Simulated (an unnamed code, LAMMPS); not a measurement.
**Amorphous 94SiO2-6TiO2 (mol %) (96 atoms): geometry optimisation**

Aim: bring amorphous 94SiO2-6TiO2 (mol %) (96 atoms) to a nearby minimum of the energy and see what moves.

Program: the unnamed code. Level of theory: Kohn-Sham DFT, PBE, PAW (set soft_2), plane waves. Values are calculated unless marked as measured.

### Step 1. The system as given

The cell holds 96 atoms: 30 Si, 2 Ti and 64 O. Cell: a = 11.280 Å, b = 11.280 Å, c = 11.280 Å, α = 90.0°, β = 90.0°, γ = 90.0°. 96 atoms (30 Si, 2 Ti, 64 O) placed at random at 2.27 g/cm³, melted at 5000 K for 10 ps at fixed volume with the Morse and Coulomb pair potential with partial charges (Pedone, Malavasi, Menziani, Cormack and Segre, J. Phys. Chem. B 110, 11780 (2006)). Quenched from 5000 K to 300 K at 50 K/ps and fixed volume, held 5 ps, then minimised at fixed cell.

Limits known from the start: The quench rate of 50 K/ps is many orders above laboratory rates, so the cell is likely richer in defects and strain than a real sample. The network of bonds at the start is that of the classical potential that made the cell. Only the Γ point is sampled in the main run, in a cell whose shortest periodic width is 11 Å.

### Step 2. The classical run that made the cell

A classical potential makes the cell.

This step: classical MD, Morse and Coulomb pair potential with partial charges (Pedone, Malavasi, Menziani, Cormack and Segre, J. Phys. Chem. B 110, 11780 (2006)) (LAMMPS 22 Jul 2025 - Update 4).

The input, in.lmp:

```
# melt-quench of Si30Ti2O64
units metal
atom_style charge
boundary p p p
region box block 0 11.2799 0 11.2799 0 11.2799
create_box 3 box
mass 1 28.0850   # Si
mass 2 47.8670   # Ti
mass 3 15.9990   # O
create_atoms 1 random 30 40194 NULL overlap 1.5 maxtry 2000
create_atoms 2 random 2 40201 NULL overlap 1.5 maxtry 2000
create_atoms 3 random 64 40208 NULL overlap 1.5 maxtry 2000
pair_style hybrid/overlay pedone 5.5 coul/long 8.0
pair_coeff * * coul/long
pair_coeff 1 3 pedone 0.340554 2.006700 2.100000 1   # Si-O
pair_coeff 2 3 pedone 0.024235 2.254703 2.708943 1   # Ti-O
pair_coeff 3 3 pedone 0.042395 1.379316 3.618701 22   # O-O
set type 1 charge 2.4
set type 2 charge 2.4
set type 3 charge -1.2
kspace_style pppm 1.0e-4
neigh_modify delay 0 every 1 check yes
thermo_style custom step time temp pe press density
thermo_modify norm yes
timestep 0.002
thermo 100
min_style cg
minimize 1e-4 1e-4 200 2000
reset_timestep 0
velocity all create 5000 40195 mom yes dist gaussian
fix lim all nve/limit 0.05
fix lan all langevin 5000 5000 0.2 40196 zero yes
thermo 500
run 1000 post no
# [... 10 lines left out ...]
thermo 1250
fix md all nvt temp 300 300 0.2
run 2500 post no
unfix md
thermo 100
min_style cg
minimize 0 1e-3 2000 20000
write_dump all custom glass.dump id type xs ys zs modify sort id
```

On the command line:

```console
$ lmp -in in.lmp -log none -nocite
```

Output:

```text
LAMMPS (22 Jul 2025 - Update 4)
Created orthogonal box = (0 0 0) to (11.2799 11.2799 11.2799)
Created 30 atoms
Created 2 atoms
Created 64 atoms
PPPM initialization ...
  G vector (1/distance) = 0.37917581
  grid = 12 12 12
  estimated relative force accuracy = 7.4886769e-05
   Step          Time           Temp          PotEng         Press         Density
         0   0              0             -0.83330718     579190.54      2.2702883
       100   0.2            0             -17.321989     -23069.15       2.2702883
       106   0.212          0             -17.336153     -18895.603      2.2702883
Loop on 1 MPI rank(s) for 106 steps with 96 atoms
Minimization stats:
  Stopping criterion = energy tolerance
  Energy initial, next-to-last, final =
    -0.833307178891717  -17.3348973401937  -17.3361531295479
  Force two-norm initial, final = 342.57696 2.8498609
  Iterations, force evaluations = 106 140
[... 12 lines left out ...]
[... 2 lines left out ...]
Loop on 1 MPI rank(s) for 5000 steps with 96 atoms
   Step          Time           Temp          PotEng         Press         Density
[... 12 lines left out ...]
Loop on 1 MPI rank(s) for 47000 steps with 96 atoms
   Step          Time           Temp          PotEng         Press         Density
[... 2 lines left out ...]
     55000   110            314.26846     -17.561644     -34399.714      2.2702883
     55500   111            286.1366      -17.552793     -39135.781      2.2702883
Loop on 1 MPI rank(s) for 2500 steps with 96 atoms
   Step          Time           Temp          PotEng         Press         Density
     55500   111            286.1366      -17.552793     -39135.781      2.2702883
     55518   111.036        286.1366      -17.596665     -41840.735      2.2702883
Loop on 1 MPI rank(s) for 18 steps with 96 atoms
Minimization stats:
  Stopping criterion = linesearch alpha is zero
  Energy initial, next-to-last, final =
     -17.5527934421501  -17.5966653612755  -17.5966653612755
  Force two-norm initial, final = 13.875852 0.59216948
  Iterations, force evaluations = 18 71
```

### Step 3. Single point at the start

A single point comes first, to see the forces before anything moves.

The input, input.yaml:

```yaml
crystal:
  lattice:
    - [11.2799, 0.0, 0.0]
    - [0.0, 11.2799, 0.0]
    - [0.0, 0.0, 11.2799]
  atoms:
    - { symbol: Si, position: [0.99408, 0.31659, 0.29246] }
    - { symbol: Si, position: [0.88384, 0.54525, 0.41073] }
    - { symbol: Si, position: [0.02473, 0.85807, 0.57964] }
    - { symbol: Si, position: [0.51504, 0.72597, 0.57044] }
    - { symbol: Si, position: [0.19972, 0.12635, 0.9824] }
    - { symbol: Si, position: [0.04968, 0.05592, 0.77366] }
    - { symbol: Si, position: [0.28767, 0.58547, 0.22527] }
    - { symbol: Si, position: [0.90846, 0.70668, 0.96337] }
    - { symbol: Si, position: [0.37531, 0.17802, 0.49208] }
    - { symbol: Si, position: [0.58931, 0.08985, 0.65432] }
    - { symbol: Si, position: [0.06054, 0.36998, 0.01719] }
    - { symbol: Si, position: [0.4593, 0.22679, 0.0401] }
    - { symbol: Si, position: [0.13518, 0.59153, 0.85806] }
    - { symbol: Si, position: [0.45153, 0.50569, 0.02175] }
    - { symbol: Si, position: [0.23169, 0.40436, 0.42339] }
    - { symbol: Si, position: [0.1898, 0.99373, 0.39078] }
    - { symbol: Si, position: [0.62276, 0.48647, 0.48934] }
    - { symbol: Si, position: [0.57536, 0.98999, 0.91471] }
    - { symbol: Si, position: [0.94773, 0.2473, 0.60535] }
    - { symbol: Si, position: [0.02208, 0.69974, 0.21912] }
    - { symbol: Si, position: [0.71771, 0.33702, 0.71787] }
    - { symbol: Si, position: [0.78906, 0.34887, 0.99204] }
    - { symbol: Si, position: [0.86135, 0.98159, 0.96494] }
    - { symbol: Si, position: [0.78172, 0.15446, 0.1965] }
    - { symbol: Si, position: [0.55706, 0.26948, 0.30724] }
    - { symbol: Si, position: [0.739, 0.88236, 0.52523] }
    - { symbol: Si, position: [0.05239, 0.98384, 0.16481] }
    - { symbol: Si, position: [0.40856, 0.8235, 0.32721] }
    - { symbol: Si, position: [0.67382, 0.8825, 0.24982] }
    - { symbol: Si, position: [0.08376, 0.57957, 0.59131] }
    - { symbol: Ti, position: [0.40692, 0.73581, 0.85081] }
    - { symbol: Ti, position: [0.70425, 0.61103, 0.09785] }
    - { symbol: O, position: [0.55728, 0.55509, 0.10591] }
    - { symbol: O, position: [0.91499, 0.42883, 0.33733] }
    - { symbol: O, position: [0.15116, 0.02073, 0.0668] }
    - { symbol: O, position: [0.92762, 0.36315, 0.96315] }
    - { symbol: O, position: [0.65981, 0.42368, 0.61724] }
    - { symbol: O, position: [0.29608, 0.47786, 0.31962] }
    - { symbol: O, position: [0.02563, 0.16453, 0.68122] }
    - { symbol: O, position: [0.10708, 0.04164, 0.28393] }
    - { symbol: O, position: [0.87924, 0.86659, 0.55912] }
    - { symbol: O, position: [0.905, 0.84631, 0.95349] }
    - { symbol: O, position: [0.26706, 0.08941, 0.46357] }
    - { symbol: O, position: [0.9557, 0.5392, 0.53638] }
    - { symbol: O, position: [0.24714, 0.68492, 0.86459] }
    - { symbol: O, position: [0.15099, 0.63672, 0.22222] }
    - { symbol: O, position: [0.12018, 0.24399, 0.99071] }
    - { symbol: O, position: [0.46169, 0.36511, 0.98585] }
    - { symbol: O, position: [0.70618, 0.75833, 0.17677] }
    - { symbol: O, position: [0.4593, 0.59816, 0.91312] }
    - { symbol: O, position: [0.72629, 0.01172, 0.20252] }
    - { symbol: O, position: [0.6494, 0.78293, 0.57954] }
    - { symbol: O, position: [0.76708, 0.22362, 0.06448] }
    - { symbol: O, position: [0.92977, 0.0176, 0.09142] }
    - { symbol: O, position: [0.77536, 0.65889, 0.9608] }
    - { symbol: O, position: [0.65908, 0.20927, 0.68902] }
    - { symbol: O, position: [0.36698, 0.69974, 0.26665] }
    - { symbol: O, position: [0.12, 0.54358, 0.72334] }
    - { symbol: O, position: [0.72071, 0.35618, 0.86171] }
    - { symbol: O, position: [0.94854, 0.66608, 0.10025] }
    - { symbol: O, position: [0.12319, 0.32967, 0.36477] }
    - { symbol: O, position: [0.56829, 0.01981, 0.7753] }
    - { symbol: O, position: [0.49752, 0.2623, 0.17469] }
    - { symbol: O, position: [0.04591, 0.37381, 0.15798] }
    - { symbol: O, position: [0.10132, 0.92079, 0.4761] }
    - { symbol: O, position: [0.57611, 0.39025, 0.3908] }
    - { symbol: O, position: [0.94017, 0.23406, 0.47711] }
    - { symbol: O, position: [0.74399, 0.54755, 0.43448] }
    - { symbol: O, position: [0.52778, 0.87841, 0.26392] }
    - { symbol: O, position: [0.93316, 0.05278, 0.86178] }
    - { symbol: O, position: [0.32776, 0.17253, 0.02037] }
    - { symbol: O, position: [0.31499, 0.31094, 0.49536] }
    - { symbol: O, position: [0.04956, 0.93604, 0.69784] }
    - { symbol: O, position: [0.12916, 0.47899, 0.94983] }
    - { symbol: O, position: [0.53324, 0.11159, 0.98539] }
    - { symbol: O, position: [0.3348, 0.53491, 0.10101] }
    - { symbol: O, position: [0.68611, 0.21676, 0.28425] }
    - { symbol: O, position: [0.76033, 0.457, 0.08141] }
    [... 12 atom lines left out ...]
    - { symbol: O, position: [0.44901, 0.79671, 0.46418] }
    - { symbol: O, position: [0.71819, 0.97617, 0.94658] }
    - { symbol: O, position: [0.67742, 0.00723, 0.57203] }
    - { symbol: O, position: [0.44852, 0.7383, 0.69578] }
    - { symbol: O, position: [0.85614, 0.31902, 0.67549] }
    - { symbol: O, position: [0.03934, 0.84337, 0.20287] }
kpoints:
  mp_grid: { grid: [1, 1, 1] }
hamiltonian:
  xc: pbe
scf:
  occupations: { method: fermi_dirac, width: 0.025 }
output:
  forces: true
```

On the command line:

```console
$ dft run input.yaml --threads 4 --pin off --max-ram 8192MiB --backend cpu --events-out ev --progress --plain --runs-dir out
```

Output:

```text
Engine: dft, aarch64-unknown-linux-gnu
Pseudopotentials: kind: paw
Pseudopotential: Si, paw, valence charge 4, recommended cutoff 420 eV (normal), Si.paw
Pseudopotential: Ti, paw, valence charge 12, recommended cutoff 420 eV (normal), Ti.paw
Pseudopotential: O, paw, valence charge 6, recommended cutoff 420 eV (normal), O.paw
Functional definition: PBE
  parameter kappa = 0.804
  parameter beta = 0.066725
  exchange = pbe_x(kappa = kappa, mu = beta*pi^2/3)
  correlation = pbe_c(beta = beta)
Crystal: 96 atoms, lattice volume = 1435.211 Å³
Basis set: ecut = 420 eV, 28113 PW (Γ), exchange–correlation on 160×160×160 points (8 copies of the dense FFT grid, shifted against one another)
Bands: 360, of which v1, the nominal top of the filled ones, is band 264 counted from 1 (263 counted from 0)
Symmetry: 1 space group operations
Space group: P1 (ITA 1), of the structure as read, at distance tolerance 1.1e-4 Å
k-points: 1
Non-local potential: Si, projectors of the file, l = 0: 2, l = 1: 2, l = 2: 2
Non-local potential: Ti, projectors of the file, l = 0: 3, l = 1: 2, l = 2: 3, l = 3: 1
Non-local potential: O, projectors of the file, l = 0: 2, l = 1: 2, l = 2: 1
PAW form: soft (Blöchl's): semilocal exchange-correlation on the pseudo side does not see the compensation charge
PAW one-centre angular grid: Si, 110 points (default); XC on 64 Gauss nodes
PAW one-centre angular grid: Ti, 590 points (default); XC on 64 Gauss nodes
PAW one-centre angular grid: O, 110 points (default); XC on 64 Gauss nodes
Initial density: superposition of atomic densities (neutral atoms: chi_scale 0, normalization atom), corrected by the library's trained network
Initial wavefunctions: pseudopotential atomic-orbital guess
Functional: x = pbe(κ = 0.804, μ = 0.219515), c = pbe(β = 0.066725)
SCF iter   1: F=—  HF=-60484.925838 eV  |F-HF|=—  |Δ(HF+E_count)|=         —  Δρ=2.42e-3  dr2=1.10e-1  ethr=1.77e-3  ⟨swp⟩=6.0  Hψ=1591  notcnv=0  defer=82
preconditioner: auto → Resta (q_TF=auto, 2.309 Å⁻¹)  ε∞=3.1  [insulator: Δε(μ)=2.774 eV  Ē_g=15.396 eV  σ=0.025 eV  W_gap=1.00  n_scr=304 (ndim 8)  ℏωp=22.2 eV  f_vac=0.226  D(μ)=0.00/eV (n_scr^D=0)  ε∞_Penn≈3.1]
SCF iter   2: F=—  HF=-60484.921317 eV  |F-HF|=—  |Δ(HF+E_count)|=   4.52e-3  Δρ=1.28e-3  dr2=2.92e-2  ethr=2.08e-5  ⟨swp⟩=2.0  Hψ=615  notcnv=0  defer=91
SCF iter   3: F=—  HF=-60484.921802 eV  |F-HF|=—  |Δ(HF+E_count)|=   4.85e-4  Δρ=8.18e-4  dr2=1.54e-2  ethr=5.54e-6  ⟨swp⟩=2.0  Hψ=537  notcnv=0  defer=37
automatic band count: iteration 3 solves 306 bands in place of 360: the levels show a gap, and the empty bands left out lie too high to hold charge; the band table lists the bands solved (type scf.n_extra_bands for more)
SCF iter   4: F=—  HF=-60484.920335 eV  |F-HF|=—  |Δ(HF+E_count)|=   1.47e-3  Δρ=4.64e-4  dr2=4.51e-3  ethr=2.91e-6  ⟨swp⟩=2.0  Hψ=538  notcnv=0  defer=37
SCF iter   5: F=—  HF=-60484.919525 eV  |F-HF|=—  |Δ(HF+E_count)|=   8.11e-4  Δρ=1.53e-4  dr2=3.93e-4  ethr=8.54e-7  ⟨swp⟩=2.0  Hψ=538  notcnv=0  defer=37
SCF iter   6: F=—  HF=-60484.919541 eV  |F-HF|=—  |Δ(HF+E_count)|=   1.59e-5  Δρ=1.04e-4  dr2=1.55e-4  ethr=7.44e-8  ⟨swp⟩=2.0  Hψ=531  notcnv=0  defer=37
SCF iter   7: F=—  HF=-60484.919521 eV  |F-HF|=—  |Δ(HF+E_count)|=   1.98e-5  Δρ=4.12e-5  dr2=2.97e-5  ethr=2.94e-8  ⟨swp⟩=2.0  Hψ=531  notcnv=0  defer=37
SCF iter   8: F=—  HF=-60484.917070 eV  |F-HF|=—  |Δ(HF+E_count)|=   2.45e-3  Δρ=1.65e-5  dr2=4.36e-6  ethr=5.63e-9  ⟨swp⟩=2.0  Hψ=533  notcnv=0  defer=37
SCF iter   9: F=—  HF=-60484.917072 eV  |F-HF|=—  |Δ(HF+E_count)|=   1.29e-6  Δρ=7.93e-6  dr2=8.94e-7  ethr=8.26e-10  ⟨swp⟩=2.0  Hψ=471  notcnv=0  defer=37
SCF iter  10: F=—  HF=-60484.917072 eV  |F-HF|=—  |Δ(HF+E_count)|=   2.28e-7  Δρ=3.31e-6  dr2=1.73e-7  ethr=1.69e-10  ⟨swp⟩=2.0  Hψ=472  notcnv=0  defer=37
SCF iter  11: F=-60484.917072 eV  HF=-60484.917072 eV  |F-HF|=2.21e-9  |Δ(HF+E_count)|=   2.42e-8  Δρ=1.26e-6  dr2=2.28e-8  ethr=1.89e-11  ⟨swp⟩=4.0  Hψ=975  notcnv=0
SCF 1 converged in 11 iterations: F = -60484.917072 eV  dr2 = 2.28e-8
  greatest PAW one-centre occupation: 0.999 electrons in one spin orbital (limit 2), on the Ti atom at site 30 (counted from 0), in its partial waves of l = 0
SCF converged after 11 iterations
Free energy (F): -60484.917072 eV
Harris-Foulkes:  -60484.917072 eV  (|F-HF|=2.21e-9)
Internal energy: -60484.917072 eV  (E = F + TS)
E sigma→0 (E₀):  -60484.917072 eV
Fermi energy:    3.327780 eV
--- Per-component energies (eV) ---
  E_band       = -3351.115497
  E_kinetic    = 13272.878838
  E_local      = -42095.635928  (includes V_loc(G=0)·N_el)
  E_nonlocal   = 3790.664920
  E_hartree    = 16079.823180
  E_xc         = -6598.069853
  E_vxc        = -7707.483229  (∫ρ·V_xc dr)
  E_paw        = -27656.641121  (= ΣΔE_a)
  E_vpaw       = -2771.352626  (= ΣTr[D̂ρ^β])
  E_aug_tail   = 0.164515  (compensation charges beyond the density's cutoff)
  E_ewald      = -17278.101621
  E_smearing   = -0.000000  (= −TS)
  E_closure    = -0.000000  (closes the sum)
  Σ components = -60484.917072   (vs F -60484.917072, Δ=0.00e0)
--- Forces (eV/Å), atoms counted from 1 ---
  atom   1  Si     0.65946539     1.66475101    -0.77850883
  atom   2  Si     1.69757687    -0.21429248    -0.18358958
  atom   3  Si    -0.59656490     0.21647333    -0.31222207
  atom   4  Si     1.63481183     0.70869451    -1.79282056
  atom   5  Si    -1.52886751     0.48173294     0.22703418
  atom   6  Si    -1.45040305    -0.08446692     0.70504302
  atom   7  Si    -0.76658314     1.20726465     0.93516285
  atom   8  Si     0.55348839     0.15236345     2.55105993
  atom   9  Si     0.55460333     0.52658401    -0.95904108
  atom  10  Si     0.79505658    -0.06663496    -0.51352184
  atom  11  Si    -0.81684513    -0.16859063     0.49109915
  atom  12  Si     0.20984272    -0.02415989     0.21348940
  atom  13  Si    -0.62210207    -0.10661069     0.45100387
  atom  14  Si    -0.09871306    -0.55109530     1.10453361
[...]
atom  95  O     -1.05835139     1.72182627     1.85321464
  atom  96  O      0.20483808     0.36621299     0.25940180
  max |Σ_I F_I| component: 1.01e-4 eV/Å
```

Wall time 16 s (4 threads of Arm Neoverse V1, shared host); peak memory 1.8 GiB; 59 s of CPU time.

Numbers from this run:

```
free energy            : -60484.9171 eV
free energy per atom   : -630.0512 eV/atom
SCF cycles             : 11
r.m.s. force component : 0.7233 eV/Å
longest force          : 5.429 eV/Å
Fermi energy           : 3.328 eV
```

The r.m.s. force component of 0.72 eV/Å sets the starting point.

Neighbours are counted within 2.08 Å (O-Si), 2.64 Å (O-Ti).

Length of the force by element and coordination:

```
element  coordination  atoms  mean length of the force (eV/Å)  spread  least  most
      O           all     64                            0.958   0.729  0.092  5.43
      O             1      1                             5.43       0   5.43  5.43
      O             2     63                            0.887   0.466  0.092  2.74
     Si           all     30                             1.23   0.586  0.253  2.61
     Si             3      1                             1.82       0   1.82  1.82
     Si             4     29                             1.21   0.586  0.253  2.61
     Ti           all      2                            0.945    0.38  0.565  1.32
```

(Continued in part 2 of 4.)

[Long decimals in the printed logs are rounded to 6 places.]

[Logs are printed without paths, hosts, clocks, repeated set-up lines and the standing remarks that a program may print on its own settings, such as how far it seeks lower states.]

[Hosts, paths, dates, database ids (printed as entryN), source tags and the programs' standing remarks are cut or masked in the printed files.]

[A walk said to have stopped at its limit may instead have ended on an SCF cycle that didn't converge.]
